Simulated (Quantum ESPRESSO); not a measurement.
# GaSb (F-43m): zone-centre phonons, part 2 of 2

Aim: the zone-centre modes of GaSb (F-43m).

Quantum ESPRESSO 7.5; DFT LDA, scalar-relativistic, plane waves, GBRV ultrasoft pseudopotentials.

So far. Step 2 (A probe with smearing): A gap of 0.46 eV opens on this mesh, so the crystal is taken as an insulator; the start stands at -1.9 GPa. Step 4 (Self-consistent run for the response): The cell stands at -0.072 GPa, close enough for phonons. The relaxed cell has a = 6.047 Å (conventional setting).

The database entry behind the starting cell differs from later determinations by our own check (about 0.4 % long), so it need not match the best structure at ambient conditions.

### Step 5. Zone-centre response

At q = 0 one unit cell holds all displacements; symmetry groups them into irreducible representations that are solved one by one. The response to a field gives ε∞ and the Born charges, which polar modes need.

ph.in

```
phonons
&inputph
   prefix = 'x'
   outdir = './tmp'
   fildyn = 'g.dyn'
   tr2_ph = 1.0d-18
   epsil = .true.
/
0.000000000000 0.000000000000 0.000000000000
```

Started as:

```sh
$ OMP_NUM_THREADS=1 mpirun -n 4 ph.x -nk 4 -in ph.in > ph.out
```

The program printed:

```text
[banners, grids, parts of the stress and lines that vanish by symmetry left out]
[banner, memory and clock lines left out]
Program PHONON v.7.5

     ./tmp/x.save/

     IMPORTANT: XC functional enforced from input :
     Exchange-correlation= PZ
                           (   1   1   0   0   0   0   0)
     Any further DFT definition will be discarded
     Please, verify this is what you really want

     G-vector sticks info

     Check: negative core charge=   -0.000001
     Reading collected, re-writing distributed wavefunctions in ./tmp/

     Number and degeneracy of irreps per q-point
       N         xq(1)         xq(2)         xq(3)   N irreps
       1   0.000000000   0.000000000   0.000000000       2
        3   3

     Calculation of q =    0.0000000   0.0000000   0.0000000

     phonons

     bravais-lattice index     =            2
     lattice parameter (alat)  =      11.4277  a.u.
     unit-cell volume          =     373.0948 (a.u.)^3
     number of atoms/cell      =            2
     number of atomic types    =            2
     kinetic-energy cut-off    =      50.0000  Ry
     charge density cut-off    =     400.0000  Ry
     convergence threshold     =      1.0E-18
     beta                      =       0.7000
     number of iterations used =            4
     Exchange-correlation= PZ
                           (   1   1   0   0   0   0   0)

     celldm(1)=   11.42772  celldm(2)=    0.00000  celldm(3)=    0.00000
     celldm(4)=    0.00000  celldm(5)=    0.00000  celldm(6)=    0.00000

     crystal axes: (cart. coord. in units of alat)
               a(1) = ( -0.5000  0.0000  0.5000 )
               a(2) = (  0.0000  0.5000  0.5000 )
               a(3) = ( -0.5000  0.5000  0.0000 )

     reciprocal axes: (cart. coord. in units 2 pi/alat)
               b(1) = ( -1.0000 -1.0000  1.0000 )
               b(2) = (  1.0000  1.0000  1.0000 )
               b(3) = ( -1.0000  1.0000 -1.0000 )

     Atoms inside the unit cell:

     Cartesian axes

     site n.  atom      mass           positions (alat units)
        1  Ga     69.7230   tau(    1) = (    0.00000    0.00000    0.00000  )
        2  Sb    121.7600   tau(    2) = (   -0.25000    0.25000    0.25000  )

     Computing dynamical matrix for
                    q = (   0.0000000   0.0000000   0.0000000 )

     25 Sym.Ops. (with q -> -q+G )

     G cutoff = 1323.1823  (  50557 G-vectors)     FFT grid: ( 54, 54, 54)
     G cutoff =  661.5911  (  17933 G-vectors)  smooth grid: ( 40, 40, 40)
     number of k points=    60
                       cart. coord. in units 2pi/alat
        k(    1) = (  -0.0625000   0.0625000   0.0625000), wk =   0.0078125
        k(    2) = (  -0.1875000   0.1875000  -0.0625000), wk =   0.0234375
        k(    3) = (  -0.3125000   0.3125000  -0.1875000), wk =   0.0234375
        [... further k-points left out ...]

     PseudoPot. # 1 for Ga read from file:
     ./pseudo/Ga.upf
     Pseudo is Ultrasoft + core correction, Zval = 19.0
     Using radial grid of  871 points,  6 beta functions with:
                l(1) =   0
                l(2) =   0
                l(3) =   1
                l(4) =   1
                l(5) =   2
                l(6) =   2
     Q(r) pseudized with  8 coefficients,  rinner =    1.250   1.250   1.250
                                                       1.250   1.250

     PseudoPot. # 2 for Sb read from file:
     ./pseudo/Sb.upf
     Pseudo is Ultrasoft + core correction, Zval = 15.0
     Using radial grid of  891 points,  6 beta functions with:
                l(1) =   0
                l(2) =   0
                l(3) =   1
                l(4) =   1
                l(5) =   2
                l(6) =   2
     Q(r) pseudized with  8 coefficients,  rinner =    1.350   1.350   1.350
                                                       1.350   1.350

     Mode symmetry, T_d (-43m)  point group:

     Electric field:
     Dielectric constant
     Born effective charges as d Force / d E

     Atomic displacements:
     There are    2 irreducible representations

     Representation     1      3 modes -  To be done

     Representation     2      3 modes -  To be done

     Alpha used in Ewald sum =   2.8000

     Electric Fields Calculation

      iter #   1   av.it.:   9.0
      thresh= 1.000E-02 alpha_mix =  0.700 |ddv_scf|^2 =  6.021E-08

      iter #   2   av.it.:  21.6
      thresh= 2.454E-05 alpha_mix =  0.700 |ddv_scf|^2 =  3.829E-09

      iter #   3   av.it.:  21.1
      thresh= 6.188E-06 alpha_mix =  0.700 |ddv_scf|^2 =  7.728E-11

      iter #   4   av.it.:  21.7
      thresh= 8.791E-07 alpha_mix =  0.700 |ddv_scf|^2 =  1.498E-12

      iter #   5   av.it.:  20.8
      thresh= 1.224E-07 alpha_mix =  0.700 |ddv_scf|^2 =  3.269E-14

      iter #   6   av.it.:  21.4
      thresh= 1.808E-08 alpha_mix =  0.700 |ddv_scf|^2 =  9.386E-17

      iter #   7   av.it.:  22.3
      thresh= 9.688E-10 alpha_mix =  0.700 |ddv_scf|^2 =  5.312E-18

      iter #   8   av.it.:  22.2
      thresh= 2.305E-10 alpha_mix =  0.700 |ddv_scf|^2 =  4.327E-20

     End of electric fields calculation

          Dielectric constant in cartesian axis

          (      19.051085823      -0.000000000      -0.000000000 )
          (      -0.000000000      19.051085823       0.000000000 )
          (      -0.000000000       0.000000000      19.051085823 )

          Effective charges (d Force / dE) in cartesian axis without acoustic sum rule applied (asr)

           atom    1  Ga    Mean Z*:        1.66796
      Ex  (        1.66796        0.00000       -0.00000 )
      Ey  (        0.00000        1.66796        0.00000 )
      Ez  (       -0.00000        0.00000        1.66796 )
           atom    2  Sb    Mean Z*:       -1.68069
      Ex  (       -1.68069        0.00000        0.00000 )
      Ey  (        0.00000       -1.68069        0.00000 )
      Ez  (        0.00000        0.00000       -1.68069 )

          Effective charges Sum: Mean:       -0.01272
             -0.01272        0.00000       -0.00000
              0.00000       -0.01272        0.00000
              0.00000        0.00000       -0.01272

          Effective charges (d Force / dE) in cartesian axis with asr applied:
           atom    1  Ga    Mean Z*:        1.67432
      E*x (        1.67432        0.00000       -0.00000 )
      E*y (        0.00000        1.67432        0.00000 )
      E*z (       -0.00000       -0.00000        1.67432 )
           atom    2  Sb    Mean Z*:       -1.67432
      E*x (       -1.67432       -0.00000        0.00000 )
      E*y (       -0.00000       -1.67432        0.00000 )
      E*z (        0.00000        0.00000       -1.67432 )

     Representation #   1 modes #   1   2   3

     Self-consistent Calculation

      iter #   1   av.it.:  10.7
      thresh= 1.000E-02 alpha_mix =  0.700 |ddv_scf|^2 =  1.271E-06

      iter #   2   av.it.:  21.7
      thresh= 1.127E-04 alpha_mix =  0.700 |ddv_scf|^2 =  1.609E-07

      iter #   3   av.it.:  21.4
      thresh= 4.011E-05 alpha_mix =  0.700 |ddv_scf|^2 =  1.827E-10

      iter #   4   av.it.:  22.2
      thresh= 1.352E-06 alpha_mix =  0.700 |ddv_scf|^2 =  2.305E-12

      iter #   5   av.it.:  22.6
      thresh= 1.518E-07 alpha_mix =  0.700 |ddv_scf|^2 =  9.325E-14

      iter #   6   av.it.:  22.6
      thresh= 3.054E-08 alpha_mix =  0.700 |ddv_scf|^2 =  1.280E-15

[...]
End of self-consistent calculation

     Convergence has been achieved

     Representation #   2 modes #   4   5   6

     Self-consistent Calculation

[...]
iter #   3   av.it.:  22.1
      thresh= 3.814E-05 alpha_mix =  0.700 |ddv_scf|^2 =  1.803E-09

      iter #   4   av.it.:  22.9
      thresh= 4.247E-06 alpha_mix =  0.700 |ddv_scf|^2 =  6.205E-12

      iter #   5   av.it.:  22.9
      thresh= 2.491E-07 alpha_mix =  0.700 |ddv_scf|^2 =  1.163E-13

      iter #   6   av.it.:  22.6
      thresh= 3.410E-08 alpha_mix =  0.700 |ddv_scf|^2 =  1.084E-15

      iter #   7   av.it.:  22.5
      thresh= 3.292E-09 alpha_mix =  0.700 |ddv_scf|^2 =  1.144E-16

      iter #   8   av.it.:  21.9
      thresh= 1.070E-09 alpha_mix =  0.700 |ddv_scf|^2 =  3.079E-18

      iter #   9   av.it.:  23.1
      thresh= 1.755E-10 alpha_mix =  0.700 |ddv_scf|^2 =  2.632E-20

     End of self-consistent calculation

     Convergence has been achieved

     Number of q in the star =    1
     List of q in the star:
          1   0.000000000   0.000000000   0.000000000

          Dielectric constant in cartesian axis

          (      19.051085823      -0.000000000      -0.000000000 )
          (      -0.000000000      19.051085823       0.000000000 )
          (      -0.000000000       0.000000000      19.051085823 )

          Effective charges (d Force / dE) in cartesian axis without acoustic sum rule applied (asr)

           atom    1  Ga    Mean Z*:        1.66796
      Ex  (        1.66796        0.00000       -0.00000 )
      Ey  (        0.00000        1.66796        0.00000 )
      Ez  (       -0.00000        0.00000        1.66796 )
           atom    2  Sb    Mean Z*:       -1.68069
      Ex  (       -1.68069        0.00000        0.00000 )
      Ey  (        0.00000       -1.68069        0.00000 )
      Ez  (        0.00000        0.00000       -1.68069 )

          Effective charges Sum: Mean:       -0.01272
             -0.01272        0.00000       -0.00000
              0.00000       -0.01272        0.00000
              0.00000        0.00000       -0.01272

          Effective charges (d Force / dE) in cartesian axis with asr applied:
           atom    1  Ga    Mean Z*:        1.67432
      E*x (        1.67432        0.00000       -0.00000 )
      E*y (        0.00000        1.67432        0.00000 )
      E*z (       -0.00000       -0.00000        1.67432 )
           atom    2  Sb    Mean Z*:       -1.67432
      E*x (       -1.67432       -0.00000        0.00000 )
      E*y (       -0.00000       -1.67432        0.00000 )
      E*z (        0.00000        0.00000       -1.67432 )

     Diagonalizing the dynamical matrix

     q = (    0.000000000   0.000000000   0.000000000 )

 **************************************************************************
     freq (    1) =      -0.223506 [THz] =      -7.455354 [cm-1]
     freq (    2) =      -0.223506 [THz] =      -7.455354 [cm-1]
     freq (    3) =      -0.223506 [THz] =      -7.455354 [cm-1]
     freq (    4) =       6.792438 [THz] =     226.571359 [cm-1]
     freq (    5) =       6.792438 [THz] =     226.571359 [cm-1]
     freq (    6) =       6.792438 [THz] =     226.571359 [cm-1]
 **************************************************************************

     Mode symmetry, T_d (-43m)  point group:

     freq (   1-   3) =         -7.5  [cm-1]   --> T_2  G_15 P_4   I+R
     freq (   4-   6) =        226.6  [cm-1]   --> T_2  G_15 P_4   I+R
```

The job ended after 8.4 min (4 MPI ranks of Arm Neoverse V2, shared host; 34 min of CPU time).

This step gave:

```
miss of the charge sum rule                                       : 0.01273 e
largest acoustic frequency at the zone centre before the sum rule : -7.46 cm⁻¹
highest optical zone-centre mode (no LO-TO term)                  : 226.6 cm⁻¹
lowest optical zone-centre mode                                   : 226.6 cm⁻¹
mean high-frequency dielectric constant                           : 19.05
largest Born charge in size (third of the trace)                  : 1.681 e
```

Born charge (rows field, columns displacement), before the sum rule (e), principal values of the symmetric part by kind of site:

| atom | atoms with these values | low | middle | high | mean |
| --- | --- | --- | --- | --- | --- |
| Ga1 | 1 | 1.67 | 1.67 | 1.67 | 1.67 |
| Sb2 | 1 | -1.68 | -1.68 | -1.68 | -1.68 |

In full for Ga1:

```
1.67 0.00 0.00
0.00 1.67 0.00
0.00 0.00 1.67
```

High-frequency dielectric tensor:

```
19.05  0.00  0.00
 0.00 19.05  0.00
 0.00  0.00 19.05
```

The acoustic modes at Γ come out as far as 7.5 cm⁻¹ from zero, where they should vanish, a small numerical error; the Born charges miss their sum rule by 0.013 e, which is good.

### Step 6. Modes with the sum rule

A rigid shift of the crystal must cost nothing, but grids and finite bases break this; the acoustic sum rule is imposed before the matrix is diagonalised again. With Born charges the intensities follow, and the static dielectric tensor.

dynmat.in

```
&input
   fildyn = 'g.dyn'
   asr = 'simple'
   fileig = 'dynmat.eig'
   lperm = .true.
/
```

Started as:

```sh
$ dynmat.x -in dynmat.in > dynmat.out
```

The program printed:

```text
[banner, memory and clock lines left out]
Program DYNMAT v.7.5

     Reading Dynamical Matrix from file g.dyn
     ...Force constants read
     ...epsilon and Z* read
     A direction for q was not specified:TO-LO splitting will be absent

     Polarizability (A^3 units)
     multiply by 0.142510 for Clausius-Mossotti correction
        79.417463   -0.000000   -0.000000
        -0.000000   79.417463    0.000000
        -0.000000    0.000000   79.417463

     IR activities are in (D/A)^2/amu units

# mode   [cm-1]    [THz]      IR
    1     -0.00   -0.0000    0.0000
    2     -0.00   -0.0000    0.0000
    3      0.00    0.0000    0.0000
    4    226.70    6.7964    1.4588
    5    226.70    6.7964    1.4588
    6    226.70    6.7964    1.4588

Electronic dielectric permittivity tensor (relative, adimensional)
        19.051086   -0.000000   -0.000000
        -0.000000   19.051086    0.000000
        -0.000000    0.000000   19.051086

 ... with zone-center polar mode contributions
        20.146084    0.000000    0.000000
         0.000000   20.146084    0.000000
         0.000000    0.000000   20.146084
```

It took 0.47 s on 1 thread.

Numbers from this step:

| Quantity | Value |
| --- | --- |
| highest optical zone-centre mode (no LO-TO term) | 226.7 cm⁻¹ |
| lowest optical zone-centre mode | 226.7 cm⁻¹ |
| mean static dielectric constant | 20.15 |

Unit eigenvectors of the mass-weighted matrix after the sum rule; no LO-TO term. The modes at Γ (shares of kinetic energy by element, %):

| mode | frequency (cm⁻¹) | symmetry | Ga % | Sb % |
| --- | --- | --- | --- | --- |
| 1 | 0.0 | acoustic | 36 | 64 |
| 2 | 0.0 | acoustic | 36 | 64 |
| 3 | 0.0 | acoustic | 36 | 64 |
| 4 | 226.7 | T2 | 64 | 36 |
| 5 | 226.7 | T2 | 64 | 36 |
| 6 | 226.7 | T2 | 64 | 36 |

Displacements in mode 4 (226.7 cm⁻¹), the largest set to 1:
```
Ga1  0.00  0.00  1.00
Sb2  0.00  0.00 -0.57
```

Degenerate modes summed, no LO-TO term. Lines of the infrared spectrum (strongest = 100):

| position (cm⁻¹) | lines merged | label | IR intensity, relative |
| --- | --- | --- | --- |
| 227 | 3 | T2 | 100 |

Static dielectric tensor (ions relaxed, fixed cell):

```
20.15  0.00  0.00
 0.00 20.15  0.00
 0.00  0.00 20.15
```

The rule moves no optical mode by more than 0.2 cm⁻¹.

### Step 7. Modes along a direction of q (1 0 0)

A longitudinal polar mode sets up a macroscopic field that stiffens it; the term hangs on the direction from which q goes to zero.

dynmat.in

```
&input
   fildyn = 'g.dyn'
   asr = 'simple'
   fileig = 'dynmat.eig'
   q(1) = 1.0
   q(2) = 0.0
   q(3) = 0.0
/
```

Started as:

```sh
$ dynmat.x -in dynmat.in > dynmat.out
```

The program printed:

```text
[banner, memory and clock lines left out]
Program DYNMAT v.7.5

     Reading Dynamical Matrix from file g.dyn
     ...Force constants read
     ...epsilon and Z* read

     Polarizability (A^3 units)
     multiply by 0.142510 for Clausius-Mossotti correction
        79.417463   -0.000000   -0.000000
        -0.000000   79.417463    0.000000
        -0.000000    0.000000   79.417463

     IR activities are in (D/A)^2/amu units

# mode   [cm-1]    [THz]      IR
    1     -0.00   -0.0000    0.0000
    2      0.00    0.0000    0.0000
    3      0.00    0.0000    0.0000
    4    226.70    6.7964    1.4588
    5    226.70    6.7964    1.4588
    6    233.13    6.9890    1.4588
```

Elapsed: 0.47 s, on 1 thread.

Read from the output:

```
highest mode moved by the LO-TO term : 233.1 cm⁻¹
```

Zone-centre frequencies as printed; negative means imaginary. Modes:

| mode | frequency (cm⁻¹) |
| --- | --- |
| 1 | 0 |
| 2 | 0 |
| 3 | 0 |
| 4 | 226.7 |
| 5 | 226.7 |
| 6 | 233.1 |

The field moves one mode, from 227 to 233 cm⁻¹; the others stay.

### Step 8. Outcome

- space group after relaxation: F-43m
- volume per atom: 27.6 Å³
- gap on the k-mesh: 0.464 eV
- highest optical zone-centre mode (no LO-TO term): 226.7 cm⁻¹
- highest mode moved by the LO-TO term: 233.1 cm⁻¹
- mean high-frequency dielectric constant: 19.1
- largest Born charge in size (third of the trace): 1.68 e
- mean static dielectric constant: 20.1
- imaginary optical modes at the zone centre (no q mesh in this session): none

**Reading.** At the LDA level the optical modes of GaSb (F-43m) at the zone centre (no LO-TO term) lie at 227 cm⁻¹. Along the directions run, the highest mode that the macroscopic field moves lies at 233 cm⁻¹. Lattice motion raises the mean dielectric constant from 19.05 to 20.15. The Lyddane-Sachs-Teller relation holds: (ωLO/ωTO)² is 1.06 and ε₀/ε∞ is 1.06. These are harmonic frequencies at zero temperature: anharmonic shifts and linewidths and thermal expansion are left out. Spin-orbit coupling is left out, which can matter for the heavy elements here.

[Host names and launcher messages were left out of these logs when they were recorded.]

[Logs are printed without paths, hosts, clocks, repeated set-up lines and the standing remarks that a program may print on its own settings, such as how far it seeks lower states.]

[Hosts, paths, dates, database ids (printed as entryN), source tags and the programs' standing remarks are cut or masked in the printed files.]
